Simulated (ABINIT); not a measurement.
An input for ABINIT 10.8.3 (SnS2 (P6_3mc)):

```
acell 3*1.0 Angstrom
rprim 
  3.675846880480 -0.000000000020 0.000000000000
  -1.837923440222 3.183376778928 0.000000000000
  0.000000000000 0.000000000000 12.338948620000
ntypat 2
znucl 50 16
natom 6
typat 1 1 2 2 2 2
xred 
  0.333333333333 0.666666666667 0.625000000000
  0.666666666667 0.333333333333 0.125000000000
  0.666666666667 0.333333333333 0.743404120000
  0.333333333333 0.666666666667 0.243404120000
  0.000000000000 0.000000000000 0.006587810000
  0.000000000000 0.000000000000 0.506587810000
pp_dirpath "pseudos"
pseudos "Sn.upf, S.upf"
ecut 38
ngkpt 3 3 1
nshiftk 1
shiftk 0 0 0
kptopt 1
chksymbreak 0
istwfk *1
occopt 1
irdwfk 1
optdriver 3
nband 167
ecuteps 4.8
inclvkb 2
awtr 1
symchi 1
indata_prefix "in"
outdata_prefix "out"
tmpdata_prefix "tmp"
```

```sh
OMP_NUM_THREADS=1 mpirun -n 8 abinit run.abi > log
```

**Question.** How long will it take on 8 MPI ranks of Arm Neoverse N1, shared host, and how much memory?

It took 59 s; on shared hardware allow 29 s to 2 min. Peak host memory was 2.4 GiB.

[Paths, hosts, dates, memory and timing lines, banners, echoed tables and standing remarks are left out of the program output.]

[Logs are printed without paths, hosts, clocks, repeated set-up lines and the standing remarks that a program may print on its own settings, such as how far it seeks lower states.]

[Runs of the session that timed out or met a known fault of the program may be left out.]

[Hosts, paths, dates, database ids (printed as entryN), source tags and the programs' standing remarks are cut or masked in the printed files.]

[G0W0 gaps are taken among the corrected bands and points alone; a level outside them can change the order at an edge.]

[Where the unnamed code stands beside ABINIT at settings called matched, ABINIT's density can come from a denser mesh and the files from another edition; pairs whose starting gaps differed by over 0.03 eV were left out, so agreement reads better than it is.]
